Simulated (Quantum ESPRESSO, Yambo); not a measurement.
Two runs on PbO (P4/nmm).

The database entry behind the starting cell differs from later determinations by our own check (c about 1 % long), so it need not match the best structure at ambient conditions.

It takes space group P4/nmm (No. 129, tetragonal). The conventional cell has a = 3.960 Å, b = 3.960 Å, c = 5.070 Å, α = 90.00°, β = 90.00°, γ = 90.00°. Nearest to Pb lie 4 O at 2.32 Å. Nearest to O lie 4 Pb at 2.32 Å. Farther neighbours and most contacts between anions are not listed.

```xyz
4
Lattice="3.9600 0.0000 0.0000 0.0000 3.9600 0.0000 0.0000 0.0000 5.0700" Properties=species:S:1:pos:R:3 pbc="T T T"
Pb    0.0000    1.9800    1.2093
Pb    1.9800    0.0000    3.8607
O     0.0000    0.0000    0.0000
O     1.9800    1.9800    0.0000
```

The cell and positions come from the Crystallography Open Database and are kept as given unless a step says otherwise. Spin-orbit coupling is left out unless a run names it.

The first (Yambo, G0W0 on PBE, norm-conserving files, 4×4×2 mesh, 163 bands, screening to 156.5 eV, Godby-Needs plasmon pole) moved the gap on the mesh from 1.14 eV to 1.23 eV.

Q: What gap does the second give (Yambo, one-shot COHSEX on PBE, norm-conserving files, 4×4×2 mesh, 163 bands, screening to 156.5 eV, static)?

2.26 eV, that is +1.04 eV from the first. The static limit lacks the factor Z and usually overshoots.

In the one-shot COHSEX run levels were corrected at 2 k points alone, so a gap called «on the mesh» is the least over those, and an edge elsewhere would be missed.

The 4×4×2 mesh is coarse for this cell, which bears on the long-range parts of exchange and screening.

Wall times in the study that this comes from, which may hold more runs than are used here (PBE, PbO, 4 atoms, cutoff 76 Ry), all on 4 MPI ranks of Arm Neoverse V1, shared host:

| program | run | k-mesh | bands | wall time |
| --- | --- | --- | --- | --- |
| Quantum ESPRESSO's pw.x | SCF | 6×6×4 | – | 37 s |
| Quantum ESPRESSO's pw.x | states at fixed density | 4×4×2 | 359 | 1.9 min |

Each time is that of one step. Some steps read the files of earlier runs, which need not all be listed here.

[Paths, hosts, dates, memory and timing lines, banners, echoed tables and standing remarks are left out of the program output.]

[Logs are printed without paths, hosts, clocks, repeated set-up lines and the standing remarks that a program may print on its own settings, such as how far it seeks lower states.]

[Runs of the session that timed out or met a known fault of the program may be left out.]

[Hosts, paths, dates, database ids (printed as entryN), source tags and the programs' standing remarks are cut or masked in the printed files.]

[This study's Quantum ESPRESSO runs used version 7.5.]
